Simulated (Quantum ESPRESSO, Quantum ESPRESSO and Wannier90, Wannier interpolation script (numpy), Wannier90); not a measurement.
# Spin Hall response of Ta

Wanted: a Wannier model of Ta with spin–orbit coupling and its spin Hall conductivity.

Program: Quantum ESPRESSO and Wannier90. Level of theory: PBE, plane waves, spinors with spin–orbit coupling; Wannier interpolation. Results are calculated unless marked as measured.

### 1. Set-up

The structure is cubic, space group Im-3m (No. 229). The conventional cell has a = 3.303 Å, b = 3.303 Å, c = 3.303 Å, α = 90.00°, β = 90.00°, γ = 90.00°. Ta has 8 Ta at 2.86 Å nearest.

The cell is taken from the Crystallography Open Database. 

### 2. SCF on spinors

Without spin–orbit coupling the spin Hall conductivity of a non-magnetic crystal vanishes, so the run uses two-component states. It also sets the energy scale for the windows of the Wannier step.

scf.in

```
&control
  calculation = 'scf', prefix = 'w', outdir = './tmp', pseudo_dir = './pseudo'
/
&system
  ibrav = 0, nat = 1, ntyp = 1
  ecutwfc = 49
  occupations = 'smearing', smearing = 'fd', degauss = 0.003675
  nbnd = 29
  noncolin = .true., lspinorb = .true.
/
&electrons
  conv_thr = 1e-09, mixing_beta = 0.4, mixing_mode = 'plain', electron_maxstep = 100
/
CELL_PARAMETERS angstrom
 -1.65128000 1.65128000 1.65128000
 1.65128000 -1.65128000 1.65128000
 1.65128000 1.65128000 -1.65128000
ATOMIC_SPECIES
 Ta 1.0 Ta.upf
ATOMIC_POSITIONS crystal
 Ta 0.00000000 0.00000000 0.00000000
K_POINTS automatic
 9 9 9 0 0 0
```

Started as:

```bash
$ OMP_NUM_THREADS=1 mpirun -n 4 pw.x -nk 4 -in scf.in > scf.out
```

The log of the run:

```text
[excerpt: banner, timings and solver notes left out]
Program PWSCF v.7.5 starts
     bravais-lattice index     =            0
     lattice parameter (alat)  =       5.4048  a.u.
     unit-cell volume          =     121.5399 (a.u.)^3
     number of atoms/cell      =            1
     number of atomic types    =            1
     number of electrons       =        13.00
     number of Kohn-Sham states=           29
     kinetic-energy cutoff     =      49.0000  Ry
     charge density cutoff     =     196.0000  Ry
     scf convergence threshold =      1.0E-09
     mixing beta               =       0.4000
     number of iterations used =            8  plain     mixing
     Exchange-correlation= PBE
                           (   1   4   3   4   0   0   0)
     Non magnetic calculation with spin-orbit
     celldm(1)=   5.404807  celldm(2)=   0.000000  celldm(3)=   0.000000
     celldm(4)=   0.000000  celldm(5)=   0.000000  celldm(6)=   0.000000
     crystal axes: (cart. coord. in units of alat)
               a(1) = (  -0.577350   0.577350   0.577350 )
               a(2) = (   0.577350  -0.577350   0.577350 )
               a(3) = (   0.577350   0.577350  -0.577350 )
     reciprocal axes: (cart. coord. in units 2 pi/alat)
               b(1) = ( -0.000000  0.866025  0.866025 )
               b(2) = (  0.866025 -0.000000  0.866025 )
               b(3) = (  0.866025  0.866025  0.000000 )
     PseudoPot. # 1 for Ta read from file:
     ./pseudo/Ta.upf
     Pseudo is Norm-conserving + core correction, Zval = 13.0
     Generated using ONCVPSP code by D. R. Hamann
     atomic species   valence    mass     pseudopotential
     Ta               13.00     1.00000     Ta( 1.00)
     48 Sym. Ops., with inversion, found
   Cartesian axes
     site n.     atom                  positions (alat units)
         1        Ta     tau(   1) = (   0.0000000   0.0000000   0.0000000  )
     number of k points=    35  Fermi-Dirac smearing, width (Ry)=  0.0037
                       cart. coord. in units 2pi/alat
        k(    1) = (   0.0000000   0.0000000   0.0000000), wk =   0.0013717
        k(    2) = (   0.0962250   0.0962250   0.0000000), wk =   0.0164609
        k(    3) = (   0.1924501   0.1924501   0.0000000), wk =   0.0164609
        k(    4) = (   0.2886751   0.2886751   0.0000000), wk =   0.0164609
        k(    5) = (   0.3849002   0.3849002   0.0000000), wk =   0.0164609
        k(    6) = (   0.1924501   0.0962250   0.0962250), wk =   0.0329218
        k(    7) = (   0.2886751   0.1924501   0.0962250), wk =   0.0658436
        k(    8) = (   0.3849002   0.2886751   0.0962250), wk =   0.0658436
[... cut ...]
    24.3663  24.3663  28.0544  28.0544  28.8012  28.8012  31.4529  31.4529
    37.7011  37.7011  39.0570  39.0570  41.2996
          k =-0.0000-0.0000 0.5774 (   707 PWs)   bands (ev):
   -48.3137 -48.3137 -21.3945 -21.3945 -12.8971 -12.8971 -12.7513 -12.7513
    15.6685  15.6685  15.9619  15.9619  20.6690  20.6690  21.2952  21.2952
    23.2893  23.2893  23.5559  23.5559  33.1129  33.1129  34.5569  34.5569
    34.7729  34.7729  40.0216  40.0216  42.9839
          k = 0.0000-0.0962 0.6736 (   707 PWs)   bands (ev):
   -48.2928 -48.2928 -21.4439 -21.4439 -13.0044 -13.0044 -12.8159 -12.8159
    15.3432  15.3432  15.5616  15.5616  21.0978  21.0978  21.7625  21.7625
    25.0170  25.0170  25.7138  25.7138  29.9293  29.9293  31.4438  31.4438
    36.9213  36.9213  40.1355  40.1356  40.8945
          k =-0.7698-0.0962-0.0962 (   703 PWs)   bands (ev):
   -48.2829 -48.2829 -21.4659 -21.4659 -13.0248 -13.0248 -12.8723 -12.8723
    15.1504  15.1504  15.2072  15.2072  21.2315  21.2315  24.0063  24.0063
    24.1855  24.1855  27.7581  27.7581  28.9287  28.9287  29.0406  29.0406
    37.0718  37.0718  40.3558  40.3558  40.4383
          k = 0.0000 0.0000 0.7698 (   691 PWs)   bands (ev):
   -48.2734 -48.2734 -21.4858 -21.4858 -12.9943 -12.9943 -12.9716 -12.9716
    14.8062  14.8062  14.8643  14.8643  23.4829  23.4829  24.2307  24.2307
    25.1172  25.1172  26.0179  26.0179  28.2823  28.2823  29.3048  29.3048
    35.0943  35.0943  40.9409  40.9409  41.3582
     the Fermi energy is    18.4882 ev
!    total energy              =    -130.46624259 Ry
     estimated scf accuracy    <          3.9E-12 Ry
     smearing contrib. (-TS)   =      -0.00136362 Ry
     internal energy E=F+TS    =    -130.46487897 Ry
     The total energy is F=E-TS. E is the sum of the following terms:
     one-electron contribution =     -16.90392184 Ry
     hartree contribution      =      14.69239769 Ry
     xc contribution           =     -29.70553133 Ry
     ewald contribution        =     -98.54782349 Ry
     convergence has been achieved in   8 iterations
     XML data file, charge density, pseudopotentials, collected wavefunctions
     Called by init_run:
     Called by electrons:
     Called by c_bands:
     Called by *egterg:
     Called by h_psi:
                                        0.00s GPU  (     324 calls)
     General routines
     Parallel routines
=------------------------------------------------------------------------------=
   JOB DONE.
=------------------------------------------------------------------------------=
=------------------------------------------------------------------------------=
   JOB DONE.
=------------------------------------------------------------------------------=
```

The job ended after 6.1 s (4 MPI ranks of Intel Xeon Platinum 8375C at 2.90GHz (Ice Lake), shared host).

Numbers from this step:

```
Fermi energy : 18.49 eV
```

The run, held to time reversal, converged; its Fermi energy lies at 18.49 eV on this program's zero.

### 3. Reference path

A path that lies mostly off the mesh serves as the test of the interpolation.

bands.in

```
&control
  calculation = 'bands', prefix = 'w', outdir = './tmp', pseudo_dir = './pseudo', verbosity = 'low'
/
&system
  ibrav = 0, nat = 1, ntyp = 1
  ecutwfc = 49
  occupations = 'smearing', smearing = 'fd', degauss = 0.003675
  nbnd = 29
  noncolin = .true., lspinorb = .true.
/
&electrons
  conv_thr = 1e-09, mixing_beta = 0.4, mixing_mode = 'plain', electron_maxstep = 100, diago_full_acc = .true.
/
CELL_PARAMETERS angstrom
 -1.65128000 1.65128000 1.65128000
 1.65128000 -1.65128000 1.65128000
 1.65128000 1.65128000 -1.65128000
ATOMIC_SPECIES
 Ta 1.0 Ta.upf
ATOMIC_POSITIONS crystal
 Ta 0.00000000 0.00000000 0.00000000
K_POINTS crystal_b
6
 0.00000000 0.00000000 0.00000000 10
 0.50000000 -0.50000000 0.50000000 10
 0.00000000 0.00000000 0.50000000 10
 0.00000000 0.00000000 0.00000000 10
 0.25000000 0.25000000 0.25000000 10
 0.50000000 -0.50000000 0.50000000 10
```

Started as:

```bash
$ OMP_NUM_THREADS=1 mpirun -n 4 pw.x -nk 4 -in bands.in > bands.out
```

The log of the run:

```text
[excerpt: banner, timings and solver notes left out]
[banner, memory and clock lines left out]
     bravais-lattice index     =            0
     lattice parameter (alat)  =       5.4048  a.u.
     unit-cell volume          =     121.5399 (a.u.)^3
     number of atoms/cell      =            1
     number of atomic types    =            1
     number of electrons       =        13.00
     number of Kohn-Sham states=           29
     kinetic-energy cutoff     =      49.0000  Ry
     charge density cutoff     =     196.0000  Ry
     Exchange-correlation= PBE
[...]
25.0653  25.0653  26.5339  26.5339  28.1021  28.1021  28.3490  28.3490
    34.8441  34.8441  41.2652  41.2652  41.2921
          k = 0.0000 0.8660 0.0000 (   682 PWs)   bands (ev):
   -48.2681 -48.2681 -21.4972 -21.4972 -13.0019 -13.0019 -13.0019 -13.0019
    14.6591  14.6591  14.6591  14.6591  25.1351  25.1351  25.1351  25.1351
    25.4512  25.4512  25.7541  25.7541  27.7545  27.7545  27.7545  27.7545
    34.1703  34.1703  41.5506  41.5506  41.5506
     XML data file, pseudopotentials, collected wavefunctions
                                        0.00s GPU  (     497 calls)
                                        0.00s GPU  (     497 calls)
```

Wall time 4.7 s (4 MPI ranks); 18 s of CPU time.

### 4. States on the Wannier mesh

This interface needs every point of a uniform mesh, without symmetry, and many empty states for the outer window.

nscf.in

```
&control
  calculation = 'nscf', prefix = 'w', outdir = './tmp', pseudo_dir = './pseudo', verbosity = 'low'
/
&system
  ibrav = 0, nat = 1, ntyp = 1
  ecutwfc = 49
  occupations = 'smearing', smearing = 'fd', degauss = 0.003675
  nbnd = 46
  noncolin = .true., lspinorb = .true.
  nosym = .true., noinv = .true.
/
&electrons
  conv_thr = 1e-09, mixing_beta = 0.4, mixing_mode = 'plain', electron_maxstep = 100, diago_full_acc = .true.
/
CELL_PARAMETERS angstrom
 -1.65128000 1.65128000 1.65128000
 1.65128000 -1.65128000 1.65128000
 1.65128000 1.65128000 -1.65128000
ATOMIC_SPECIES
 Ta 1.0 Ta.upf
ATOMIC_POSITIONS crystal
 Ta 0.00000000 0.00000000 0.00000000
K_POINTS crystal
216
 0.0000000000 0.0000000000 0.0000000000 0.00462963
 0.0000000000 0.0000000000 0.1666666667 0.00462963
 0.0000000000 0.0000000000 0.3333333333 0.00462963
 ... (the rest of the uniform mesh)
```

Started as:

```bash
$ OMP_NUM_THREADS=1 mpirun -n 4 pw.x -nk 4 -in nscf.in > nscf.out
```

The log of the run:

```text
[excerpt: banner, timings and solver notes left out]
[banner, memory and clock lines left out]
     bravais-lattice index     =            0
     lattice parameter (alat)  =       5.4048  a.u.
     unit-cell volume          =     121.5399 (a.u.)^3
     number of atoms/cell      =            1
     number of atomic types    =            1
     number of electrons       =        13.00
     number of Kohn-Sham states=           46
     kinetic-energy cutoff     =      49.0000  Ry
     charge density cutoff     =     196.0000  Ry
[...]
Dense  grid:     5481 G-vectors     FFT dimensions: (  25,  25,  25)
     The potential is recalculated from file :
     ./tmp/w.save/charge-density
     Starting wfcs are   20 randomized atomic wfcs +   26 random wfcs
     Band Structure Calculation
     End of band structure calculation
     Number of k-points >= 100: set verbosity='high' to print the bands.
     the Fermi energy is    18.4000 ev
     (compare with:    18.4882 eV, computed in scf)
     XML data file, pseudopotentials, collected wavefunctions
                                        0.00s GPU  (    2032 calls)
                                        0.00s GPU  (    2032 calls)
```

Elapsed: 30 s, on 4 MPI ranks; 2 min of CPU time.

### 5. Overlaps, projections and spin matrices

Overlaps between neighbouring points give spreads and the position operator; the spin matrices serve the spin current.

pw2wan.in

```
&inputpp
  outdir = './tmp', prefix = 'w', seedname = 'w'
  write_mmn = .true., write_amn = .true., write_spn = .true., spn_formatted = .true.
/
```

Started as:

```bash
$ OMP_NUM_THREADS=1 mpirun -n 4 pw2wannier90.x -in pw2wan.in > pw2wannier90.out
```

The log of the run:

```text
[excerpt: banner, timings and solver notes left out]
[banner, memory and clock lines left out]
     Reading nscf_save data
     ./tmp/w.save/
     IMPORTANT: XC functional enforced from input :
     Exchange-correlation= PBE
                           (   1   4   3   4   0   0   0)
     Any further DFT definition will be discarded
     Please, verify this is what you really want
     Reading collected, re-writing distributed wavefunctions
      Spin CASE ( non-collinear )
  Wannier mode is: standalone
  -----------------
  *** Reading nnkp
  -----------------
[...]
0.000000    0.000000    0.000000  1  1  1    1.000000
[... cut ...]
  *** Compute  A projections
  Number of local k points =      216
  AMN calculated
  ---------------
  *** Compute  M
  ---------------
  Number of local k points =      216
  MMN calculated
  ------------------
  *** Compute  Spin
  ------------------
  Number of local k points =      216
  SPIN calculated
  *** Orbital terms are not computed
  *** SHC terms are not computed
  ----------------
  *** Write bands
  ----------------
  *** Plot info is not printed
  *** Parity info is not printed
  ------------
  *** Stop pp
  ------------
     Internal routines:
     Internal routines:
```

Run time: 15 s. Hardware: 4 MPI ranks; 59 s of CPU time.

### 6. Wannier90

The subspace is chosen for smoothness across the zone with the frozen states kept; with no localisation steps the functions are the projections of the trial orbitals on that subspace.

w.win

```
num_wann = 18
num_bands = 38
exclude_bands = 1-8
dis_win_max = 58.65
dis_froz_max = 21.49
dis_num_iter = 100
dis_conv_tol = 1e-7
dis_mix_ratio = 0.8
num_iter = 0
conv_tol = 1e-6
conv_window = 4
num_print_cycles = 50
guiding_centres = true
spinors = true
spn_formatted = true
write_u_matrices = true
begin projections
f=0.000000,0.000000,0.000000:s;p;d
end projections
begin unit_cell_cart
ang
 -1.65128000 1.65128000 1.65128000
 1.65128000 -1.65128000 1.65128000
 1.65128000 1.65128000 -1.65128000
end unit_cell_cart
begin atoms_frac
Ta 0.00000000 0.00000000 0.00000000
end atoms_frac
mp_grid = 6 6 6
begin kpoints
 0.0000000000 0.0000000000 0.0000000000
 0.0000000000 0.0000000000 0.1666666667
 0.0000000000 0.0000000000 0.3333333333
 ... (the rest of the uniform mesh)
end kpoints
```

Started as:

```bash
$ OMP_NUM_THREADS=1 mpirun -n 4 wannier90.x w > wannier90.out
```

The log of the run:

```text
[excerpt: banners, tables of k-points and intermediate centres left out]
                                    SYSTEM
                                    ------
                              Lattice Vectors (Ang)
                    a_1    -1.651280   1.651280   1.651280
                    a_2     1.651280  -1.651280   1.651280
                    a_3     1.651280   1.651280  -1.651280
                   Unit Cell Volume:      18.01035  (Ang^3)
                        Reciprocal-Space Vectors (Ang^-1)
                    b_1     0.000000   1.902520   1.902520
                    b_2     1.902520   0.000000   1.902520
                    b_3     1.902520   1.902520  -0.000000
 *----------------------------------------------------------------------------*
 |   Site       Fractional Coordinate          Cartesian Coordinate (Ang)     |
 +----------------------------------------------------------------------------+
 | ta   1   0.00000   0.00000   0.00000   |    0.00000   0.00000   0.00000    |
 *----------------------------------------------------------------------------*
                                ------------
                                K-POINT GRID
                                ------------
             Grid size =  6 x  6 x  6      Total points =  216
 *---------------------------------- MAIN ------------------------------------*
 |  Number of Wannier Functions               :                18             |
 |  Number of Objective Wannier Functions     :                18             |
 |  Number of input Bloch states              :                38             |
 |  Output verbosity (1=low, 5=high)          :                 1             |
[... cut ...]
 |  Iter     Omega_I(i-1)      Omega_I(i)      Delta (frac.)    Time   |<-- DIS
 +---------------------------------------------------------------------+<-- DIS
[... further iterations ...]
             <<<      Delta < 1.000E-07  over  3 iterations     >>>
             <<< Disentanglement convergence criteria satisfied >>>
        Final Omega_I    17.95773522 (Ang^2)
 +----------------------------------------------------------------------------+
 Writing checkpoint file w.chk... done
 *------------------------------- WANNIERISE ---------------------------------*
[... further iterations ...]
 | Iter  Delta Spread     RMS Gradient      Spread (Ang^2)  |<-- CONV
 +--------------------------------------------------------------------+<-- CONV
 Initial State
      0     0.308E+02     0.0000000000       30.8296460085  <-- CONV
 Final State
  WF centre and spread    1  ( -0.000000, -0.000000, -0.000000 )     2.21024218
  WF centre and spread    2  ( -0.000000,  0.000000,  0.000000 )     2.21024218
  WF centre and spread    3  ( -0.000000, -0.000000,  0.000000 )     2.41457411
  WF centre and spread    4  ( -0.000000,  0.000000, -0.000000 )     2.41457411
  WF centre and spread    5  (  0.000000, -0.000000, -0.000000 )     2.41471186
  WF centre and spread    6  (  0.000000,  0.000000,  0.000000 )     2.41471186
  WF centre and spread    7  (  0.000000,  0.000000, -0.000000 )     2.41471186
  WF centre and spread    8  ( -0.000000, -0.000000,  0.000000 )     2.41471186
  WF centre and spread    9  ( -0.000000, -0.000000, -0.000000 )     1.32464021
  WF centre and spread   10  ( -0.000000,  0.000000,  0.000000 )     1.32464021
  WF centre and spread   11  ( -0.000000, -0.000000, -0.000000 )     1.10376578
  WF centre and spread   12  ( -0.000000,  0.000000, -0.000000 )     1.10376578
  WF centre and spread   13  ( -0.000000, -0.000000, -0.000000 )     1.10376578
  WF centre and spread   14  ( -0.000000,  0.000000,  0.000000 )     1.10376578
  WF centre and spread   15  (  0.000000, -0.000000, -0.000000 )     1.32464487
  WF centre and spread   16  ( -0.000000,  0.000000,  0.000000 )     1.32464487
  WF centre and spread   17  (  0.000000, -0.000000, -0.000000 )     1.10376637
  WF centre and spread   18  ( -0.000000,  0.000000,  0.000000 )     1.10376636
  Sum of centres and spreads ( -0.000000, -0.000000, -0.000000 )    30.82964601
         Spreads (Ang^2)       Omega I      =    17.957735225
        ================       Omega D      =     0.003704867
                               Omega OD     =    12.868205917
    Final Spread (Ang^2)       Omega Total  =    30.829646009
 Writing checkpoint file w.chk... done
 *---------------------------------------------------------------------------*
 |                               PLOTTING                                    |
 *---------------------------------------------------------------------------*
 All done: wannier90 exiting
```

Read from the output:

* gauge-invariant spread: 17.96 Å²
* diagonal spread: 0.003705 Å²
* off-diagonal spread: 12.87 Å²
* total spread: 30.83 Å²

(Part 1 of 2 ends here.)

[Logs and program files are shortened in this print: banners, set-up blocks, solver, clock and traceback lines can be left out without a mark of their own.]

[Logs are printed without paths, hosts, clocks, repeated set-up lines and the standing remarks that a program may print on its own settings, such as how far it seeks lower states.]

[Hosts, paths, dates, database ids (printed as entryN), source tags and the programs' standing remarks are cut or masked in the printed files.]

[Where a cell is said to come from a database of computed structures, the database is the Materials Project.]

[Lattice constants of own cells that a recipe calls measured were typed without a cited source.]
